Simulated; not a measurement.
# Optical spectrum of HgBr2 (model structure), level by level, part 2 of 2

Settings are changed, step by step, from a base run on HgBr2 (model structure). The cell was made here by substitution or stacking, whether or not such a phase is known.

DFT, PBE, plane-wave PAW, default files, scalar-relativistic, independent-particle optical response without local fields.

So far. Step 4 (Settings drawn wide): The static polarisability stays at 2.43 Å, the least direct gap stays at 2.04 eV, the onset stays at 2.65 eV and the strongest peak stays at 6.02 eV, at 2.1 times the base run's time. Step 5 (Functional r2SCAN): The static polarisability goes from 2.43 to 2.10 Å, the least direct gap goes from 2.04 to 2.45 eV, the onset goes from 2.65 to 3.06 eV and the strongest peak goes from 6.02 to 6.68 eV, at 2.4 times the base run's time.

### Step 7. Biaxial strain, x +4.0 %, y +4.0 %

How does the response follow a deformation of the cell?

input.yaml

```yaml
crystal:
  lattice:
    - [4.2982243565, -3.2e-09, 0.0]
    - [2.149112181, 3.7223714822, 0.0]
    - [0.0, 0.0, 18.17]
  atoms:
    - { symbol: Hg, position: [0.6666666667, 0.6666666667, 0.5] }
    - { symbol: Br, position: [0.0, 0.0, 0.5872673106] }
    - { symbol: Br, position: [0.3333333333, 0.3333333333, 0.4127326894] }
kpoints:
  mp_grid: { grid: [7, 7, 1] }
scf:
  occupations: { method: fixed }
hamiltonian:
  xc: pbe
  pseudopotentials: { kind: paw }
output:
  optics:
    e_range: [0, 15]
    de: 0.05
    sigma: 0.1
    nscf_kmesh: { grid: [15, 15, 1] }
    bands: { spectra_wanted_up_to: 15 }
```

Command:

```
dft run input.yaml --threads 4 --pin off --max-ram 8192MiB --backend cpu --events-out ev --progress --plain --runs-dir out
```

Numbers of over 12 decimals in the logs are rounded to 6 here.

What it wrote:

```text
[...]
Crystal: 3 atoms, lattice volume = 290.713 Å³
Basis set: ecut = 420 eV, 5647 PW (Γ)
Bands: 21, of which v1, the nominal top of the filled ones, is band 17 counted from 1 (16 counted from 0)
[...]
k-points: 8 of 49
[...]
SCF 1 converged in 9 iterations: F = -19381.032984 eV  dr2 = 1.49e-13
[...]
SCF converged after 9 iterations
Free energy (F): -19381.032984 eV
[...]
Fermi energy:    -3.644115 eV
[...]
(head of the table of spectra)
# eps_inf(xx yy zz) = 2.744385 2.744385 2.462963
# eps_inf_bands = all
# eps_inf_summed_bands(xx yy zz) = 2.701087 2.701087 2.419878
# eps_inf_completed(xx yy zz) = 2.744385 2.744385 2.462963
# k_sum = mesh_cells
# eps2_relative_error = 0.0006
# eps_inf_relative_error = 0.0039
# f_sum_n_eff(xx yy zz) = 19.154017 19.154017 19.154044 of n_electrons = 34.000000
# f_sum_n_eff_momentum_only(xx yy zz) = 16.458206 16.458206 16.505300
# n_bands = 67
# n_bands_set_by = photon_energy
# valid_up_to_ev = 20.462251
# evaluated_top_ev = 136.050000
# all_electron_strengths = true
# band_completion = completed
# lanczos_steps = 9
# wanted_up_to_ev = 15.000000
# change_inside_cells = 0.0022 (estimated)
```

Run time: 23 s. Hardware: 4 threads of Intel Xeon Platinum 8259CL at 2.50GHz (Skylake/Cascade Lake), shared host; peak memory 1.5 GiB; 86 s of CPU time.

This step gave:

```
static polarisability along x                         : 2.522 Å
onset (0.5 % absorbance, or the direct gap if higher) : 2.305 eV
strongest absorbance peak                             : 6.029 eV
peak absorbance                                       : 16.86 %
least direct gap on the mesh                          : 1.839 eV
bands summed                                          : 67
spectra valid up to                                   : 20.46 eV
program's estimate of the k-sum error in Im epsilon   : 0.06 %
electrons in the f-sum                                : 19.15
```

The atoms keep their fractional positions in the strained cell; they aren't relaxed.

The absorbance of the free sheet has structure finer than the step of the table below, so its rows give means over 0.5 eV, whole bins alone (the curve runs from 0 to 15 eV). Peaks (eV: height): base run 3.90: 17.6, 6.00: 18.1, 8.10: 12.6, 10.15: 14.9, 12.05: 8.93; biaxial strain, x +4.0 %, y +4.0 % 3.55: 15.1, 4.40: 8.98, 6.05: 16.7, 8.20: 13.5, 9.95: 14.5, 11.70: 8.10.

The runs together. Table of absorbance of the free sheet by photon energy; means over each step:

| photon energy (eV) | base run (%) | biaxial strain, x +4.0 %, y +4.0 % (%) |
| --- | --- | --- |
| 1.5 | 0 | 1.4e-4 |
| 2.0 | 0.0151 | 0.0895 |
| 2.5 | 0.337 | 2.99 |
| 3.0 | 3.98 | 4.39 |
| 3.5 | 4.64 | 11.4 |
| 4.0 | 12.8 | 7.51 |
| 4.5 | 7.06 | 4.55 |
| 5.0 | 6.00 | 0.680 |
| 5.5 | 2.55 | 2.65 |
| 6.0 | 11.5 | 10.9 |
| 6.5 | 6.90 | 6.71 |
| 7.0 | 4.95 | 5.03 |
| 7.5 | 7.30 | 7.22 |
| 8.0 | 11.3 | 11.0 |
| 8.5 | 11.0 | 8.13 |
| 9.0 | 6.46 | 5.11 |
| 9.5 | 6.92 | 6.32 |
| 10.0 | 10.9 | 11.1 |
| 10.5 | 9.28 | 7.73 |
| 11.0 | 7.59 | 6.01 |
| 11.5 | 6.39 | 6.62 |
| 12.0 | 7.90 | 6.55 |
| 12.5 | 6.63 | 6.31 |
| 13.0 | 6.46 | 6.82 |
| 13.5 | 6.48 | 5.19 |
| 14.0 | 5.30 | 5.22 |
| 14.5 | 5.11 | 4.29 |

The static polarisability goes from 2.43 to 2.52 Å, the least direct gap goes from 2.04 to 1.84 eV, the onset goes from 2.65 to 2.31 eV and the strongest peak hardly moves (6.019 to 6.029 eV), at about the same cost.

### Step 8. Functional PBEsol

Another local or semilocal functional on the same cell shows how much of the result is the choice of functional.

This step: DFT, PBEsol, plane-wave PAW, default files, scalar-relativistic, independent-particle optical response without local fields.

input.yaml, the sections that differ from step 7:

```yaml
crystal:
  lattice:
    - [4.1329080351, -3.1e-09, 0.0]
    - [2.0664540202, 3.5792033483, 0.0]
    - [0.0, 0.0, 18.17]
  atoms:
    - { symbol: Hg, position: [0.6666666667, 0.6666666667, 0.5] }
    - { symbol: Br, position: [0.0, 0.0, 0.5872673106] }
    - { symbol: Br, position: [0.3333333333, 0.3333333333, 0.4127326894] }
kpoints:
  mp_grid: { grid: [8, 8, 1] }
hamiltonian:
  xc: pbesol
  pseudopotentials: { kind: paw }
# scf, output: as in step 7
```

What it wrote:

```text
[...]
Crystal: 3 atoms, lattice volume = 268.780 Å³
Basis set: ecut = 420 eV, 5209 PW (Γ)
Bands: 21, of which v1, the nominal top of the filled ones, is band 17 counted from 1 (16 counted from 0)
[...]
k-points: 10 of 64
[...]
SCF 1 converged in 9 iterations: F = -19142.200986 eV  dr2 = 9.12e-13
[...]
SCF converged after 9 iterations
Free energy (F): -19142.200986 eV
[...]
Fermi energy:    -3.202439 eV
[...]
(head of the table of spectra)
# eps_inf(xx yy zz) = 2.717988 2.717988 2.464110
# eps_inf_bands = all
# eps_inf_summed_bands(xx yy zz) = 2.673081 2.673081 2.419252
# eps_inf_completed(xx yy zz) = 2.717988 2.717988 2.464110
# k_sum = mesh_cells
# eps2_relative_error = 0.0008
# eps_inf_relative_error = 0.0040
# f_sum_n_eff(xx yy zz) = 19.449510 19.449510 19.445235 of n_electrons = 34.000000
# f_sum_n_eff_momentum_only(xx yy zz) = 16.669415 16.669415 16.706799
# n_bands = 65
# n_bands_set_by = photon_energy
# valid_up_to_ev = 20.649108
# evaluated_top_ev = 136.550000
# all_electron_strengths = true
# band_completion = completed
# lanczos_steps = 8
# wanted_up_to_ev = 15.000000
# change_inside_cells = 0.0007 (estimated)
```

Run time: 21 s. Hardware: 4 threads; peak memory 1.4 GiB.

Numbers from this step:

| Property | Result |
| --- | --- |
| static polarisability along x | 2.484 Å |
| onset (0.5 % absorbance, or the direct gap if higher) | 2.612 eV |
| strongest absorbance peak | 5.920 eV |
| peak absorbance | 18.68 % |
| least direct gap on the mesh | 1.998 eV |
| bands summed | 65 |
| spectra valid up to | 20.65 eV |
| program's estimate of the k-sum error in Im epsilon | 0.08 % |
| electrons in the f-sum | 19.45 |

The absorbance of the free sheet has structure finer than the step of the table below, so its rows give means over 0.5 eV, whole bins alone (the curve runs from 0 to 15 eV). Peaks (eV: height): base run 3.90: 17.6, 6.00: 18.1, 8.10: 12.6, 10.15: 14.9, 12.05: 8.93; functional PBEsol 3.90: 17.3, 5.00: 9.40, 5.90: 18.4, 8.05: 12.9, 10.10: 16.2, 12.00: 9.15.

The runs together. The absorbance of the free sheet by photon energy; means over each step:

| photon energy (eV) | base run (%) | functional PBEsol (%) |
| --- | --- | --- |
| 1.5 | 0 | 0 |
| 2.0 | 0.0151 | 0.0215 |
| 2.5 | 0.337 | 0.506 |
| 3.0 | 3.98 | 4.09 |
| 3.5 | 4.64 | 4.99 |
| 4.0 | 12.8 | 12.7 |
| 4.5 | 7.06 | 6.86 |
| 5.0 | 6.00 | 6.45 |
| 5.5 | 2.55 | 2.88 |
| 6.0 | 11.5 | 12.6 |
| 6.5 | 6.90 | 6.33 |
| 7.0 | 4.95 | 4.98 |
| 7.5 | 7.30 | 7.46 |
| 8.0 | 11.3 | 11.7 |
| 8.5 | 11.0 | 10.4 |
| 9.0 | 6.46 | 6.00 |
| 9.5 | 6.92 | 7.22 |
| 10.0 | 10.9 | 12.2 |
| 10.5 | 9.28 | 8.32 |
| 11.0 | 7.59 | 7.39 |
| 11.5 | 6.39 | 6.09 |
| 12.0 | 7.90 | 7.97 |
| 12.5 | 6.63 | 6.59 |
| 13.0 | 6.46 | 6.49 |
| 13.5 | 6.48 | 5.96 |
| 14.0 | 5.30 | 5.24 |
| 14.5 | 5.11 | 4.96 |

The static polarisability goes from 2.43 to 2.48 Å, the least direct gap goes from 2.04 to 2.00 eV, the onset goes from 2.65 to 2.61 eV and the strongest peak goes from 6.02 to 5.92 eV, at about the same cost.

### Step 9. Runs side by side

Missteps, static runs and runs along another axis are left out of this table.

Times are for 4 threads of Intel Xeon Platinum 8259CL at 2.50GHz (Skylake/Cascade Lake), shared host. The series side by side:

| no. | run | static polarisability along x (Å) | least direct gap on the mesh (eV) | onset (0.5 % absorbance, or the direct gap if higher) (eV) | strongest absorbance peak (eV) | time | memory (GiB) |
| --- | --- | --- | --- | --- | --- | --- | --- |
| 1 | spectrum | 2.426 | 2.045 | 2.654 | 6.019 | 20 s | 1.4 |
| 2 | settings drawn wide | 2.426 | 2.045 | 2.654 | 6.019 | 42 s | 1.6 |
| 3 | functional r2SCAN | 2.103 | 2.448 | 3.061 | 6.679 | 49 s | 1.7 |
| 4 | biaxial strain, x +4.0 %, y +4.0 % | 2.522 | 1.839 | 2.305 | 6.029 | 23 s | 1.5 |
| 5 | functional PBEsol | 2.484 | 1.998 | 2.612 | 5.920 | 21 s | 1.4 |

### Step 10. Outcome

```
static polarisability along x                         : 2.43 Å
onset (0.5 % absorbance, or the direct gap if higher) : 2.65 eV
strongest absorbance peak                             : 6.02 eV
peak absorbance                                       : 18.4 %
```

In words: The static polarisability, missteps apart, moves most in “functional r2SCAN” (-13 %), “biaxial strain, x +4.0 %, y +4.0 %” (+4 %) and “functional PBEsol” (+2 %). It changes by under 1 % in “settings drawn wide”. The absorbance passes 0.5 % only at 2.65 eV, 0.61 eV above the least direct gap: the lowest transitions are weak or forbidden for this polarisation, or few states take part. Across the runs of step 9 the static polarisability along x runs from 2.10 Å (functional r2SCAN) to 2.52 Å (biaxial strain, x +4.0 %, y +4.0 %), while the wall time spans a factor of 2.4. Excitons and phonon-assisted transitions are missing, and so are local fields; PBE gaps are as a rule too small, which pulls the onset down and the polarisability up, while the missing spin-orbit coupling works the other way with such heavy atoms. In the base run ε includes the program's bounded estimate of what the bands above those summed add. Spin-orbit coupling is left out although heavy atoms are present. In the base run the cell is 18.2 Å high, and the in-plane polarisability is (ε − 1) times that height over 4π; a run in another cell uses its own height.

[Logs are printed without paths, hosts, clocks, repeated set-up lines and the standing remarks that a program may print on its own settings, such as how far it seeks lower states.]

[Hosts, paths, dates, database ids (printed as entryN), source tags and the programs' standing remarks are cut or masked in the printed files.]
